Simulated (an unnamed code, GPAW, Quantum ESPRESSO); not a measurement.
# Bands by layer and vacuum level of monolayer T-NiS2, part 3 of 3

Wanted: the bands by layer, the work function or ionisation potential, and valence spectra of monolayer T-NiS2.

unnamed code, Quantum ESPRESSO 7.5 and GPAW 26.7.0; DFT, PBEsol, plane-wave PAW, default files, scalar-relativistic (the session's first sound run).

So far, gap on the k-mesh (eV): step 3 (relaxation, PBEsol) 0.763; step 4 (bands by layer, PBEsol) 0.479; step 5 (the same cell in Quantum ESPRESSO) 0.483; step 9 (GPAW, plane waves, PBEsol, GPAW) 0.521.

**10. GPAW with atomic orbitals**

This step: DFT, PBEsol, PAW datasets of GPAW, numerical atomic orbitals (LCAO), scalar-relativistic (GPAW 26.7.0).

An atomic-orbital basis pays off in large cells; this run shows what it costs in accuracy.

File run.py:

```python
import json
import numpy as np
from ase import Atoms
from ase.parallel import paropen
from gpaw import GPAW, PW, FermiDirac, Mixer, MixerDif, setup_paths

setup_paths.insert(0, '.')
atoms = Atoms(['S', 'Ni', 'S'],
              cell=[[3.282183, 0.0, -0.0], [-1.641091, 2.842454, -0.0], [-0.0, -0.0, 17.360152]],
              scaled_positions=[[-0.0, 0.0, 0.566878], [0.666667, 0.333333, 0.5], [0.333333, 0.666667, 0.433122]],
              pbc=(True, True, True),
              magmoms=[0.0, 1.0, 0.0])
params = dict(mode='lcao',
              xc='PBEsol',
              kpts={'size': (12, 12, 1), 'gamma': True},
              occupations=FermiDirac(0.02),
              nbands=-8,
              maxiter=200,
              txt='gs.txt',
              basis='dzp',
              h=0.2,
              mixer=MixerDif(0.05, 8, 80))
atoms.calc = calc = GPAW(**params)
atoms.get_potential_energy()
ef = calc.get_fermi_level()
nk, ns = len(calc.get_ibz_k_points()), calc.get_number_of_spins()
out = dict(free=atoms.get_potential_energy(force_consistent=True), ef=ef, nel=calc.get_number_of_electrons(), cell=atoms.cell[:], frac=atoms.get_scaled_positions(wrap=False),
           eig=[[calc.get_eigenvalues(k, s) for k in range(nk)] for s in range(ns)], forces=atoms.get_forces(apply_constraint=False), moments=atoms.get_magnetic_moments())
out['v'] = calc.get_electrostatic_potential().mean(axis=(0, 1))
out['site_potential'] = calc.get_atomic_electrostatic_potentials()
dos = calc.dos(shift_fermi_level=False)
e = ef + np.arange(-30, 12, 0.05)
out['e'], out['dos'] = e - ef, dos.raw_dos(e, width=0.12)
kpts = [[0.333333, 0.333333, 0.0], [0.316667, 0.316667, 0.0], [0.3, 0.3, 0.0], [0.283333, 0.283333, 0.0], ..., [0.35, 0.3, 0.0]]  # list cut here
bands = calc.fixed_density(kpts=kpts, symmetry='off', txt='bands.txt')
out['band_e'] = [[bands.get_eigenvalues(k, s) for k in range(len(kpts))] for s in range(ns)]
bands.write('bands.gpw', mode='all')
with paropen('out.json', 'w') as f:
    json.dump(out, f, default=lambda a: a.tolist())
```

Launch:

```console
> gpaw-setup -f PBEsol S > setup.log
> gpaw-setup -f PBEsol Ni > setup.log
> OMP_NUM_THREADS=1 mpirun -n 4 gpaw python run.py > run.log
```

This step gave:

```yaml
free_energy: -16.35 eV
fermi_energy: -1.815 eV
site_moments: -0.001, 0.001, -0.001 μB
gap_on_the_k_mesh: 0.5677 eV
ionisation_potential_upper_face: 5.694 eV
upper_vacuum_level_less_the_lowest_empty_level_kohn_sham_affinity: 5.127 eV
ionisation_potential_lower_face: 5.694 eV
```

A(k,E), total, spin up over k along the path and E. Zero: valence-band maximum.

Values in eV⁻¹, 12 rows by 16 columns, each cell a mean:
```
0.01 0.01 0.01 0.01 0.01 0.01 0.04 0.01 0.01 0.03 0.48 0.75 0.74 0.20 0.01 0.01
0.01 0.01 0.01 0.01 0.01 0.02 0.02 0.02 0.02 0.02 0.03 0.03 0.03 0.02 0.01 0.01
0.02 0.02 0.02 0.02 0.03 0.05 0.07 0.06 0.04 0.03 0.04 0.04 0.04 0.03 0.02 0.02
0.07 0.14 0.18 0.11 0.36 1.15 1.59 1.41 0.84 0.79 0.80 0.87 0.96 0.47 0.12 0.07
1.57 1.47 1.45 1.60 1.38 0.62 0.21 0.36 0.89 0.87 0.90 0.84 0.76 1.23 1.55 1.58
0.16 0.23 0.53 0.91 1.51 2.09 1.77 1.92 1.97 1.19 0.22 0.09 0.08 0.09 0.13 0.15
1.63 1.55 1.57 1.76 1.41 1.25 1.58 1.44 1.23 1.62 2.22 1.41 0.78 1.25 1.60 1.63
1.29 1.84 1.54 0.93 1.09 1.58 1.65 1.62 1.36 1.35 1.60 2.71 3.42 2.49 1.80 1.27
2.18 1.71 1.63 1.60 1.28 0.33 0.22 0.25 0.73 1.11 1.01 1.12 1.10 1.62 1.71 2.19
0.46 0.97 1.43 1.91 2.16 2.01 1.76 1.86 2.17 1.99 1.90 1.51 1.43 1.23 1.20 0.47
2.13 1.65 1.25 0.76 0.37 0.52 0.74 0.66 0.36 0.64 0.87 0.54 0.28 0.41 1.09 2.11
0.09 0.07 0.05 0.04 0.03 0.03 0.04 0.04 0.03 0.04 0.07 0.50 0.80 0.77 0.40 0.09
```
Columns: k along the path (Å⁻¹) from 0 to 3.02; rows upwards: E (eV) from -7.43 to 5.97.

Peaks of A(k,E) at the labelled points: for each region the eleven nearest the zero at most, each over 6 % of that point's highest, and the highest may be left out; weight and spread sum the levels within three half widths or 0.3 eV, so near peaks share levels. Peaks of the spectral function, the first 40 of 66 rows:

```csv
point,weight on,E (eV),A (1/eV),weight near the peak,rms spread of levels (eV)
K,total,-5.83,7.309,2,0
K,total,-5.47,13.17,4,0
K,total,-3.29,18.01,6,0.027
K,total,-2.35,6.781,2,0
K,total,-1.49,12.86,4,0
K,total,0.87,12.65,4,0
K,top,-5.83,0.311,0.079,0
K,top,-5.47,0.755,0.231,0
K,top,-3.29,2.467,0.809,0.023
K,top,-1.49,1.567,0.49,0
K,top,0.87,2.016,0.638,0
K,middle,-5.83,2.2,0.602,0
K,middle,-5.47,3.943,1.197,0
K,middle,-3.29,5.266,1.688,0.018
K,middle,-2.35,4.171,1.266,0
K,middle,-1.49,5.809,1.807,0
K,middle,0.87,2.72,0.857,0
Γ,total,-5.37,6.643,2,0
Γ,total,-4.67,12.9,4,0
Γ,total,-2.63,12.85,4,0.001
Γ,total,-1.35,6.826,2,0
Γ,total,-0.89,6.842,2,0.001
Γ,total,-0.01,12.86,4,0
Γ,total,2.01,12.77,4,0
Γ,top,-5.37,1.16,0.363,0
Γ,top,-4.67,0.218,0.06,0
Γ,top,-1.35,1.17,0.346,0
Γ,top,-0.89,1.419,0.429,0.001
Γ,top,-0.01,0.72,0.219,0
Γ,top,2.01,1.02,0.32,0
Γ,middle,-5.37,2.389,0.707,0
Γ,middle,-4.67,6.528,2.031,0
Γ,middle,-2.63,8.384,2.624,0.001
Γ,middle,-1.35,1.37,0.382,0
Γ,middle,-0.89,1.937,0.576,0.001
Γ,middle,-0.01,1.999,0.615,0
Γ,middle,2.01,1.249,0.388,0
M,total,-6.71,6.416,2,0
M,total,-5.11,6.549,2,0
M,total,-4.23,6.755,2,0
```

From the valence-band maximum. Planar mean, electrostatic potential against z:

```csv
z (Å),"planar mean, electrostatic potential (eV)"
0.0,5.69
0.5,5.69
1.0,5.69
1.5,5.69
2.0,5.69
2.5,5.69
3.0,5.69
3.5,5.69
4.0,5.69
4.5,5.69
5.0,5.69
5.5,5.63
6.0,5.31
6.5,3.68
7.0,-3.40
7.5,-17.8
8.0,-8.81
8.5,-10.1
9.0,-8.81
9.5,-11.5
10.0,-15.0
10.5,-0.440
11.0,4.40
11.5,5.46
12.0,5.66
12.5,5.69
13.0,5.69
13.5,5.69
14.0,5.69
14.5,5.69
15.0,5.69
15.5,5.69
16.0,5.69
16.5,5.69
17.0,5.69
```

The DOS has structure finer than the step of the table below, so its rows give means over 1 eV, whole bins alone (the curve runs from -16.4 to 7.97 eV). Peaks (eV: height): -12.3: 6.01, -5.1: 4.71, -4.3: 4.76, -3.8: 3.87, -2.1: 6.63, 0.9: 3.84, 1.5: 4.50.

DOS against E, zero at the valence-band maximum; means over each step:

E (eV), DOS (states/eV/cell) and a bar:
```
      -15       0.40 ###
      -14       0.66 #####
      -13       1.20 ########
      -12       1.74 ############
      -11       0.00 
      -10       0.00 
       -9       0.00 
       -8       0.00 
       -7       0.22 ##
       -6       1.30 #########
       -5       3.12 #####################
       -4       3.31 #######################
       -3       2.36 ################
       -2       4.36 ##############################
       -1       2.67 ##################
        0       0.71 #####
        1       2.85 ####################
        2       1.10 ########
        3       0.00 
        4       0.00 
        5       0.00 
        6       0.67 #####
        7       1.35 #########
```

Levels are drawn here with a half width of 0.1 eV, so heights of A(k,E) don't compare between steps with other widths.

**11. The programs side by side**

Each program ran the same cell and functional with its own potentials and basis. Levels are from each run's zero of energy. The LCAO run uses a double-zeta polarised basis, which isn't converged: its levels can miss those of plane waves by tenths of an eV or more, filled ones included.

```csv
quantity,unnamed code,QE,GPAW,GPAW LCAO
"ionisation potential, upper face (eV)",5.68,5.69,5.70,5.69
level at K (eV),-1.55,-1.57,-1.54,-1.49
level at K (eV),-1.55,-1.57,-1.54,-1.49
level at K (eV),0.78,0.79,0.83,0.86
level at K (eV),0.78,0.79,0.83,0.86
level at Γ (eV),-0.91,-0.91,-0.91,-0.90
level at Γ (eV),-0.91,-0.91,-0.91,-0.90
level at Γ (eV),0.00,0.00,0.00,0.00
level at Γ (eV),0.00,0.00,0.00,0.00
level at M (eV),1.34,1.34,1.39,1.43
level at M (eV),1.34,1.34,1.39,1.43
level at M (eV),1.72,1.72,1.77,1.78
level at M (eV),1.72,1.72,1.77,1.78
```

**12. Summary of results**

```yaml
ionisation_potential: 5.68 eV
electron_affinity_kohn_sham: 5.21 eV
```

**Reading.** The valence top of monolayer T-NiS2 lies 5.68 eV below the vacuum and the lowest empty level 5.21 eV. The gap on the path is indirect, from Γ to a point between K and Γ. The scalar-relativistic gap is 0.20 eV wider than in the crystal as given, the usual direction, since the bands that disperse along the stacking narrow in few sheets; relaxation of the sheet may add to it. At 21.2 eV the valence spectrum has its highest listed peaks within 10.8 eV at 0.7 eV (S 3p), 1.7 eV (S 3p) and 5.1 eV (S 3p). At 1486.7 eV the valence spectrum has its highest listed peaks within 13 eV at 2.2 eV (Ni 3d), 4.3 eV (Ni 3d) and 12.5 eV (S 3s). The shell named is the one with most of the intensity, cross sections included, not always the one with most states there. In the main run, from 1486.7 eV towards hard X-rays the S 3s share grows by 42 points, as its cross section falls more slowly with photon energy than those of the shells it gains on. The plane-wave programs agree on the ionisation potential, upper face to 0.02 eV. Over the 12 levels in this table, those of QE differ from the unnamed code's by 0.006 eV on average and 0.022 eV at most, matching each to the nearest level within 0.3 eV. Over the 12 levels in this table, those of GPAW differ from the unnamed code's by 0.027 eV on average and 0.058 eV at most, matching each to the nearest level within 0.3 eV. Over the 12 levels in this table, those of GPAW LCAO differ from the unnamed code's by 0.051 eV on average and 0.092 eV at most, matching each to the nearest level within 0.3 eV. The structure comes from a computed Materials Project entry, not from a measurement. The affinity uses the Kohn–Sham gap, which is too small, so the true affinity is lower and the true ionisation potential usually higher.

[Logs are printed without paths, hosts, clocks, repeated set-up lines and the standing remarks that a program may print on its own settings, such as how far it seeks lower states.]

[Hosts, paths, dates, database ids (printed as entryN), source tags and the programs' standing remarks are cut or masked in the printed files.]

[Maps of the electrostatic potential energy from the unnamed code leave out the sawtooth potential of an applied field or a dipole correction, so their vacuum need not be flat; work functions include it.]
